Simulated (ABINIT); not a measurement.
# BaHI (P4/nmm): a self-consistent loop beyond G0W0, cycle by cycle, part 3 of 3

Wanted: G0W0 and self-consistent gaps of BaHI (P4/nmm), with the cost of the cycles.

ABINIT 10.8.3; LDA and many-body steps on it, plane waves. Known limits of the many-body steps: not at the basis limit; no spin-orbit coupling; coarse k mesh.

So far. Step 11 (evGW, cycle 1): Against G0W0 in ABINIT (2×2×1 mesh, 139 bands, screening to 106.1 eV, Godby-Needs plasmon pole), the gap moves by +0.493 eV. Step 14 (evGW, cycle 2): Against the cycle before, the gap moves by +0.021 eV.

**15. Screening, 2×2×1 mesh, 139 bands, screening to 106.1 eV**

This step: RPA screening on LDA, plane waves, norm-conserving pseudopotentials.

run.abi

```
acell 3*1.0 Angstrom
rprim 
  4.828000000000 0.000000000000 0.000000000000
  0.000000000000 4.828000000000 0.000000000000
  0.000000000000 0.000000000000 7.867000000000
ntypat 3
znucl 56 1 53
natom 6
typat 1 1 2 2 3 3
xred 
  0.000000000000 0.500000000000 0.190000000000
  0.500000000000 0.000000000000 0.810000000000
  0.000000000000 0.000000000000 0.000000000000
  0.500000000000 0.500000000000 0.000000000000
  0.000000000000 0.500000000000 0.680000000000
  0.500000000000 0.000000000000 0.320000000000
pp_dirpath "pseudos"
pseudos "Ba.upf, H.upf, I.upf"
ecut 31
ngkpt 2 2 1
nshiftk 1
shiftk 0 0 0
kptopt 1
chksymbreak 0
istwfk *1
occopt 1
irdwfk 1
optdriver 3
nband 139
ecuteps 3.9
inclvkb 2
awtr 1
symchi 1
gwcalctyp 10
mbpt_sciss 2.099 eV
nqptdm 1
qptdm 
  0 0 0
indata_prefix "in"
outdata_prefix "out"
tmpdata_prefix "tmp"
```

Command:

```
$ OMP_NUM_THREADS=1 mpirun -n 4 abinit run.abi > log
```

Numbers of over 12 decimals in the logs are rounded to 6 here.

The program printed:

```text
.Version 10.8.3 of ABINIT. v10.8.2 released Aug 2026.

 Symmetries : space group P4/n m m (#129); Bravais tP (primitive tetrag.)
[... echo of the input left out ...]
== DATASET  1 ==================================================================
-   mpi_nproc: 4, omp_nthreads: 1 (-1 if OMP is not activated)

--- !DatasetInfo
iteration_state: {dtset: 1, }
dimensions: {natom: 6, nkpt: 3, mband: 139, nsppol: 1, nspinor: 1, nspden: 1, mpw: 10257, }
cutoff_energies: {ecut:  31.0, pawecutdg:  -1.0, }
[...]
[... chi0 elements left out ...]
 For q-point:  0.000010 0.000020 0.000030
  dielectric constant =   3.9926
  dielectric constant without local fields =   4.5579

  Average fulfillment of the sum rule on Im[epsilon] for q-point    1 :     95.01  [%]
[... wings left out ...]
== END DATASET(S) ==============================================================
================================================================================

 -outvars: echo values of variables after computation  --------
           etotal      0.0000000000E+00
            nband         139
             nkpt           3
          spgroup         129
 [... the other variables as echoed above ...]

 Calculation completed.
```

Elapsed: 27 s, on 4 MPI ranks of Arm Neoverse N1, shared host; peak memory 1.1 GiB.

Numbers from this step:

| Item | Value |
| --- | --- |
| ε∞ with local fields, on this mesh, along the program's q direction | 3.993 |
| the same without local fields | 4.558 |
| plasma frequency | 16.45 eV |
| plane waves in the screening matrix | 461 |

This screening uses the functional's bands under a rigid shift, the mean opening of the cycle before.

**16. Screening, 2×2×1 mesh, 139 bands, screening to 106.1 eV**

This step: RPA screening on LDA from quasiparticle energies, plane waves, norm-conserving pseudopotentials.

run.abi, as its differences from that of step 15:

```diff
@@ -33,7 +33,8 @@
 symchi 1
+irdqps 1
 gwcalctyp 10
-mbpt_sciss 2.099 eV
-nqptdm 1
+nqptdm 2
 qptdm 
-  0 0 0
+  0.5000000000 0.0000000000 0.0000000000
+  0.5000000000 0.5000000000 0.0000000000
 indata_prefix "in"
```

mrgscr.stdin

```
2
merged
q0_SCR
out_SCR
1
```

Command:

```
$ OMP_NUM_THREADS=1 mpirun -n 4 abinit run.abi > log; mrgscr < mrgscr.stdin
```

The program printed:

```text
.Version 10.8.3 of ABINIT. v10.8.2 released Aug 2026.

 Symmetries : space group P4/n m m (#129); Bravais tP (primitive tetrag.)
[... echo of the input left out ...]
== DATASET  1 ==================================================================
-   mpi_nproc: 4, omp_nthreads: 1 (-1 if OMP is not activated)

--- !DatasetInfo
iteration_state: {dtset: 1, }
dimensions: {natom: 6, nkpt: 3, mband: 139, nsppol: 1, nspinor: 1, nspden: 1, mpw: 10257, }
cutoff_energies: {ecut:  31.0, pawecutdg:  -1.0, }
[...]
q-point number  2        q = ( 0.500000, 0.500000, 0.000000) [r.l.u.]
--------------------------------------------------------------------------------
[... chi0 elements left out ...]
  Average fulfillment of the sum rule on Im[epsilon] for q-point    3 :     91.20  [%]

== END DATASET(S) ==============================================================
================================================================================

 -outvars: echo values of variables after computation  --------
           etotal      0.0000000000E+00
            nband         139
             nkpt           3
          spgroup         129
 [... the other variables as echoed above ...]

 Calculation completed.
```

Wall time 12 s (4 MPI ranks); peak memory 0.92 GiB.

Numbers from this step:

* plasma frequency: 16.45 eV
* plane waves in the screening matrix: 461

This screening reads the quasiparticle levels of the cycle before.

**17. evGW, cycle 3**

This step: evGW on LDA, plane waves, norm-conserving pseudopotentials.

run.abi, as its differences from that of step 16:

```diff
@@ -27,14 +27,20 @@
 irdwfk 1
-optdriver 3
+optdriver 4
 nband 139
-ecuteps 3.9
-inclvkb 2
-awtr 1
-symchi 1
-irdqps 1
 gwcalctyp 10
-nqptdm 2
-qptdm 
+ecutsigx 31
+symsigma 1
+nkptgw 3
+kptgw 
+  0.0000000000 0.0000000000 0.0000000000
   0.5000000000 0.0000000000 0.0000000000
   0.5000000000 0.5000000000 0.0000000000
+bdgw 
+  11 22
+  11 22
+  11 22
+ecuteps 3.9
+irdscr 1
+ppmodel 1
+irdqps 1
 indata_prefix "in"
```

Command:

```
$ OMP_NUM_THREADS=1 mpirun -n 4 abinit run.abi > log
```

The program printed:

```text
.Version 10.8.3 of ABINIT. v10.8.2 released Aug 2026.

 Symmetries : space group P4/n m m (#129); Bravais tP (primitive tetrag.)
[... echo of the input left out ...]
== DATASET  1 ==================================================================
-   mpi_nproc: 4, omp_nthreads: 1 (-1 if OMP is not activated)

--- !DatasetInfo
iteration_state: {dtset: 1, }
dimensions: {natom: 6, nkpt: 3, mband: 139, nsppol: 1, nspinor: 1, nspden: 1, mpw: 10257, }
cutoff_energies: {ecut:  31.0, pawecutdg:  -1.0, }
[...]
Convergence of QP corrections
 >>>>> For spin  1 <<<<<
.  kptgw no:  1; Maximum DeltaE = (   0.000   0.000) for band index:  1
.  kptgw no:  2; Maximum DeltaE = (  -0.001   0.000) for band index:  1
.  kptgw no:  3; Maximum DeltaE = (  -0.001   0.000) for band index: 11

== END DATASET(S) ==============================================================
================================================================================

 -outvars: echo values of variables after computation  --------
           etotal      0.0000000000E+00
            nband         139
             nkpt           3
          spgroup         129
 [... the other variables as echoed above ...]

 Calculation completed.
```

Wall time 83 s (4 MPI ranks); peak memory 1.3 GiB.

This step gave:

| Property | Result |
| --- | --- |
| quasiparticle gap on the points computed | 4.967 eV |
| gap of the density functional on the mesh | 2.962 eV |
| k of the valence top | 0.5, 0, 0 |
| k of the conduction bottom | 0, 0, 0 |
| least direct quasiparticle gap on the computed points | 5.545 eV |

Against the cycle before, the gap moves by +0.002 eV.

**18. The runs together**

Times are wall times on 4 MPI ranks of Arm Neoverse N1, shared host, good to a factor of about two. A run's time includes the screening step that it read.

```
           run   mesh  bands  screening cutoff (eV)  DFT gap (eV)  gap on the mesh (eV)  direct (eV)  ε∞ used   time
          G0W0  2×2×1    139                  106.1         2.962                 4.451        5.037     5.01   60 s
evGW0, cycle 1  2×2×1    139                  106.1         2.962                 4.827        5.408     5.01  2 min
evGW0, cycle 2  2×2×1    139                  106.1         2.962                 4.638        5.219     5.01  2 min
evGW0, cycle 3  2×2×1    139                  106.1         2.962                 4.658        5.240     5.01  2 min
evGW0, cycle 4  2×2×1    139                  106.1         2.962                 4.656        5.238     5.01  2 min
 evGW, cycle 1  2×2×1    139                  106.1         2.962                 4.944        5.524     4.11  2 min
 evGW, cycle 2  2×2×1    139                  106.1         2.962                 4.965        5.543     4.00  2 min
 evGW, cycle 3  2×2×1    139                  106.1         2.962                 4.967        5.545     3.99  2 min
```

**19. What came out**

* G0W0: 4.451 eV
* evGW0, cycle 1: 4.827 eV
* evGW0, cycle 2: 4.638 eV
* evGW0, cycle 3: 4.658 eV
* evGW0, cycle 4: 4.656 eV
* evGW, cycle 1: 4.944 eV
* evGW, cycle 2: 4.965 eV
* evGW, cycle 3: 4.967 eV
* known limits: not at the basis limit; no spin-orbit coupling; coarse k mesh

In words: Only the bands that the input lists are updated; the others, empty or deep, keep the functional's energies or take a rigid shift. The evGW loop starts from the last levels of evGW0, so its cycles and time come on top of those. evGW0 ends at 4.66 eV, +0.21 eV from G0W0, after 4 cycles that took 5.5 min beside the first screening; the last moved the gap by 0.002 eV. evGW ends at 4.97 eV, +0.52 eV from G0W0, after 3 cycles that took 6.1 min beside the first screening; the last moved the gap by 0.002 eV. The first cycle of evGW0 takes the full correction, without the factor Z, so it overshoots the one-shot value. Bands and cutoff are finite, so the gap is not at the basis limit. The miss can reach some tenths of an eV and take either sign; the mesh is an error of its own. In the G0W0 runs levels were corrected at 2 k points alone, so a gap called «on the mesh» is the least over those, and an edge elsewhere would be missed. A denser mesh or path gives a starting gap of 2.17 eV: the GW mesh misses a band edge, so its gaps are not the fundamental one. The 2×2×1 mesh is coarse for this cell, which bears on the long-range parts of exchange and screening. In the updated screening the q = 0 part is built from Kohn-Sham bands under a rigid shift, the other q from the quasiparticle levels. The many-body steps are scalar-relativistic: spin-orbit coupling is not in them.

[Paths, hosts, dates, memory and timing lines, banners, echoed tables and standing remarks are left out of the program output.]

[Logs are printed without paths, hosts, clocks, repeated set-up lines and the standing remarks that a program may print on its own settings, such as how far it seeks lower states.]

[Runs of the session that timed out or met a known fault of the program may be left out.]

[Hosts, paths, dates, database ids (printed as entryN), source tags and the programs' standing remarks are cut or masked in the printed files.]

[G0W0 gaps are taken among the corrected bands and points alone; a level outside them can change the order at an edge.]

[Where the unnamed code stands beside ABINIT at settings called matched, ABINIT's density can come from a denser mesh and the files from another edition; pairs whose starting gaps differed by over 0.03 eV were left out, so agreement reads better than it is.]
